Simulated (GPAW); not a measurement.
Consider BAs (F-43m).

```cif
data_structure
_symmetry_space_group_name_H-M 'P 1'
_symmetry_Int_Tables_number 1
_cell_length_a 3.3778
_cell_length_b 3.3778
_cell_length_c 3.3778
_cell_angle_alpha 60.000
_cell_angle_beta 60.000
_cell_angle_gamma 60.000
_cell_volume 27.25
loop_
_atom_site_label
_atom_site_type_symbol
_atom_site_fract_x
_atom_site_fract_y
_atom_site_fract_z
_atom_site_occupancy
As1 As 0.75000 0.75000 0.75000 1
B2 B 0.00000 0.00000 0.00000 1
```

Absorber: atom 2, with 4 As at 2.07 Å (tetrahedral, site symmetry -43m). Method: GPAW, PBE, full core hole (charged cell), 12-atom cell with 5.9 Å between holes, 5×5×5 k points, dipole transitions, Gaussian full width 0.9 eV up to 4 eV, rising linearly to 3.5 eV at 25 eV.

Q: What does the B K edge look like?

Main maxima up to 24 eV above the zero (height): 1.8 eV (2.34), 3.6 eV (2.06), 9.9 eV (1.09), 14.4 eV (0.73) and 22.1 eV (0.73). A K edge sees empty p states on the absorber. The total-energy difference plus the lowest empty eigenvalue puts the zero at 194.65 eV. One term is added: -5.59 eV, since the hole is spin-paired here and a spin-polarised one costs that much less in the free atom (computed apart). The photon energy is then 189.06 eV. The functional and the charged cell's background leave an error of a few eV in such absolute values.

The B K spectrum (energy from the lowest empty level; intensity scaled to a mean of 1 over the first 20 eV):

```tsv
E (eV)	intensity
-2.0	0.00
-1.5	0.00
-1.0	0.00
-0.5	0.02
0.0	0.22
0.5	0.88
1.0	1.77
1.5	2.29
2.0	2.31
2.5	2.05
3.0	1.90
3.5	2.05
4.0	1.97
4.5	1.69
5.0	1.45
5.5	1.32
6.0	1.21
6.5	1.11
7.0	1.13
7.5	1.13
8.0	0.99
8.5	0.89
9.0	0.94
9.5	1.05
10.0	1.09
10.5	1.00
11.0	0.78
11.5	0.55
12.0	0.44
12.5	0.45
13.0	0.55
13.5	0.65
14.0	0.71
14.5	0.72
15.0	0.68
15.5	0.59
16.0	0.46
16.5	0.36
17.0	0.32
17.5	0.32
18.0	0.34
18.5	0.39
19.0	0.44
19.5	0.50
20.0	0.57
20.5	0.63
21.0	0.68
21.5	0.71
22.0	0.72
22.5	0.72
23.0	0.70
23.5	0.68
24.0	0.65
24.5	0.63
25.0	0.62
25.5	0.61
26.0	0.61
26.5	0.60
27.0	0.60
27.5	0.59
28.0	0.58
```

The holes are only 5.9 Å apart, so the shape is probably not converged with cell size; no larger cell was run here. The mesh is coarse (0.26 Å⁻¹ between points), so small maxima may be mesh ripples. Lifetime broadening is put in by hand, and intensities beyond about 20 eV depend on it and on the partial waves; weight that the partial waves miss at high energy is lost. The structure is a published determination, not relaxed.

Measured cost of the runs behind these results (GPAW, PBE, BAs, cutoff 430 eV), all on 4 MPI ranks of Intel Xeon Platinum 8581C at 2.10GHz (Emerald Rapids), shared host:

| run | atoms | k-mesh | spectrum's k-mesh | empty bands | core hole | wall time |
| --- | --- | --- | --- | --- | --- | --- |
| SCF | 2 | 9×9×9 | – | – | – | 4.4 s |
| core-level spectrum | 12 | 4×3×4 | 5×5×5 | 100 | FCH | 55 s |

[Banner, clock and machine lines of the logs are left out without a mark of their own.]

[Logs are printed without paths, hosts, clocks, repeated set-up lines and the standing remarks that a program may print on its own settings, such as how far it seeks lower states.]

[Hosts, paths, dates, database ids (printed as entryN), source tags and the programs' standing remarks are cut or masked in the printed files.]

[Lists of maxima count a maximum above −3 eV only where it reaches 4 % of the highest in the window and stands out from its surroundings by 2 % of it (1.5 % where it reaches 55 %); shoulders and weaker maxima are passed over, and of the rest the first, up to two pre-edge ones and the few strongest are named.]
